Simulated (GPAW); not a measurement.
## Cost against accuracy in the optics of C

Aim: to see which settings the spectrum of C depends on, and what each costs. The cell comes from an older database entry, whose edges can differ from later determinations, mostly by under a per cent.

Program: GPAW 26.7.0. Level of theory: DFT, PBE, plane-wave PAW (GPAW data sets), scalar-relativistic, RPA, optical limit. Results are calculated unless marked as measured.

The database entry behind the starting cell differs from later determinations by our own check (an axis about 1.2 % long against later determinations), so it need not match the best structure at ambient conditions.

## Step 1: Starting point

It takes space group P6_3mc (No. 186, hexagonal). The conventional cell has a = 2.470 Å, b = 2.470 Å, c = 6.790 Å, α = 90.00°, β = 90.00°, γ = 120.00°. Nearest to C lie 3 C at 1.43 Å. C has 3 C at 1.43 Å nearest.

Structure file:

```cif
data_structure
_symmetry_space_group_name_H-M 'P 1'
_symmetry_Int_Tables_number 1
_cell_length_a 2.4700
_cell_length_b 2.4700
_cell_length_c 6.7900
_cell_angle_alpha 90.000
_cell_angle_beta 90.000
_cell_angle_gamma 120.000
_cell_volume 35.88
loop_
_atom_site_label
_atom_site_type_symbol
_atom_site_fract_x
_atom_site_fract_y
_atom_site_fract_z
_atom_site_occupancy
C1 C 0.66667 0.33333 0.50500 1
C2 C 0.33333 0.66667 0.00500 1
C3 C 0.00000 0.00000 0.50000 1
C4 C 0.00000 0.00000 0.00000 1
```

## Step 2: Dielectric function, RPA

Local fields let the induced charge screen the field inside the cell, which as a rule lowers ε, most along directions where the density is uneven.

Input file df.py:

```python
from gpaw.response.df import DielectricFunction

df = DielectricFunction('full.gpw', frequencies={'type': 'nonlinear', 'domega0': 0.03, 'omega2': 8},
                        ecut=70,
                        eta=0.12,
                        nbands=30,
                        rate=0.1,
                        txt='df.txt')
for direction in ['x', 'z']:
    df.get_dielectric_function(xc='RPA', direction=direction, filename=f'df_{direction}.csv')
```

Command:

```sh
> OMP_NUM_THREADS=1 python df.py
```

Numbers of over 12 decimals in the logs are rounded to 6 here.

The program printed:

```text
Using integrator: PointIntegrator
NonLinearFrequencyDescriptor(from 0.000 to 53.918 eV, 475 points)
Nonperiodic BCs:  [False False False]
Using integrator: PointIntegrator
NonLinearFrequencyDescriptor(from 0.000 to 53.918 eV, 475 points)
Nonperiodic BCs:  [False False False]
Using integrator: PointIntegrator

Calculating chi0 body with:
    Ground state adapter containing:
    Number of spins: 1
    Number of kpoints: 1125
    Number of irreducible kpoints: 119
    Number of completely occupied states: 6
    Number of partially occupied states: 10

[...]
Integral kind: spectral function wings

Calculating drude chi0 with:
    Number of frequency points:475
    Plasma frequency decay rate: 0.1 eV

    Ground state adapter containing:
    Number of spins: 1
    Number of kpoints: 1125
    Number of irreducible kpoints: 119
    Number of completely occupied states: 6
    Number of partially occupied states: 10

Symmetries of q_c:
    Direct symmetries (Uq -> q): 6
    Indirect symmetries (TUq -> q): 6
In total 12 allowed symmetries.

119 groups of equivalent kpoints. 89.422222% reduction.

Integral kind: intraband
Plasma frequency:
[[0.73+0.j 0.  -0.j 0.  +0.j]
 [0.  -0.j 0.73+0.j 0.  -0.j]
 [0.  +0.j 0.  -0.j 0.35+0.j]]
```

Wall time 9.6 s (1 thread of Arm Neoverse V2, shared host); peak memory 0.22 GiB.

Numbers from this step:

| Property | Result |
| --- | --- |
| centre of weight of the strongest loss peak in the window | 6.920 eV |

The Im ε has structure finer than the step of the table below, so its rows give means over 0.25 eV, whole bins alone (the curve runs from 0.305 to 14.0 eV). Peaks (eV: height): E ∥ x 1.591: 17.8, 2.741: 13.3, 3.893: 17.0, 13.686: 8.98; E ∥ z 3.679: 0.985, 10.881: 2.77, 11.866: 5.83, 13.254: 3.98.

Sum at mesh points, not converged in k. Im ε against photon energy; means over each step:

```tsv
photon energy (eV)	E ∥ x	E ∥ z
0.50	60.9	0.214
0.75	21.1	0.0759
1.00	6.85	0.0535
1.25	5.64	0.0713
1.50	14.0	0.200
1.75	11.8	0.351
2.00	8.38	0.678
2.25	6.55	0.508
2.50	7.04	0.487
2.75	11.8	0.528
3.00	8.06	0.353
3.25	8.46	0.402
3.50	8.35	0.731
3.75	11.4	0.847
4.00	15.7	0.718
4.25	9.99	0.577
4.50	8.10	0.442
4.75	4.27	0.320
5.00	3.80	0.244
5.25	3.55	0.159
5.50	2.50	0.173
5.75	1.87	0.162
6.00	1.34	0.104
6.25	1.38	0.120
6.50	1.10	0.0931
6.75	0.896	0.0746
7.00	0.905	0.0890
7.25	0.497	0.0573
7.50	0.605	0.0814
7.75	0.502	0.0638
8.00	0.417	0.0620
8.25	0.406	0.0796
8.50	0.327	0.0924
8.75	0.273	0.0863
9.00	0.290	0.0972
9.25	0.256	0.107
9.50	0.236	0.122
9.75	0.282	0.168
10.00	0.269	0.237
10.25	0.332	0.399
10.50	0.380	0.780
10.75	0.401	2.15
11.00	0.622	2.27
11.25	1.44	3.02
11.50	2.32	5.17
11.75	2.82	5.40
12.00	3.61	5.20
12.25	4.76	3.52
12.50	3.55	2.41
12.75	4.51	2.14
13.00	6.49	2.87
13.25	6.81	3.80
13.50	7.60	3.61
13.75	8.69	2.48
```

## Step 3: ALDA kernel with scissors of 2 eV

The adiabatic LDA kernel adds short-range exchange and correlation to the response; in crystals it binds no excitons.

This step: DFT, PBE, plane-wave PAW (GPAW data sets), scalar-relativistic, linear-response TDDFT with the ALDA kernel, optical limit (GPAW 26.7.0).

df.py, as its differences from that of step 2:

```diff
@@ -7,4 +7,5 @@
                         rate=0.1,
+                        eshift=2,
                         txt='df.txt')
 for direction in ['x', 'z']:
-    df.get_dielectric_function(xc='RPA', direction=direction, filename=f'df_{direction}.csv')
+    df.get_dielectric_function(xc='ALDA', direction=direction, filename=f'df_{direction}.csv')
```

Command:

```sh
> OMP_NUM_THREADS=1 python df.py
```

The program printed:

```text
Using integrator: PointIntegrator
NonLinearFrequencyDescriptor(from 0.000 to 53.918 eV, 475 points)
Nonperiodic BCs:  [False False False]

--- standard output ---
[traceback left out]
AssertionError: A rigid energy shift cannot be applied to the conduction bands if there is no band gap
```

Elapsed: 0.8 s, on 1 thread; peak memory 0.12 GiB.

The run ended with an error.

The program's message: “AssertionError: A rigid energy shift cannot be applied to the conduction bands if there is no band gap”

## Step 4: Results

* centre of weight of the strongest loss peak in the window, first axis: 6.92 eV

The carriers' damping of 0.1 eV is typed, not computed; it shapes the response at the lowest energies. GPAW's carrier term has the form −ωp²/(ω + i·rate)², which damps like twice the rate and fails at low energy, so the curves leave the lowest energies out. In the base run the sum runs over mesh points 0.20 Å⁻¹ apart with no interpolation, so peaks are partly noise of the mesh, and the Drude plasma energy, a sum over the Fermi surface, isn't converged. Besides steps told in other documents, this task had 10 steps that the program refused or didn't finish; those not told in a step above aren't shown.

[Machine, clock and banner lines and Python warnings are left out of the logs.]

[Logs are printed without paths, hosts, clocks, repeated set-up lines and the standing remarks that a program may print on its own settings, such as how far it seeks lower states.]

[Hosts, paths, dates, database ids (printed as entryN), source tags and the programs' standing remarks are cut or masked in the printed files.]
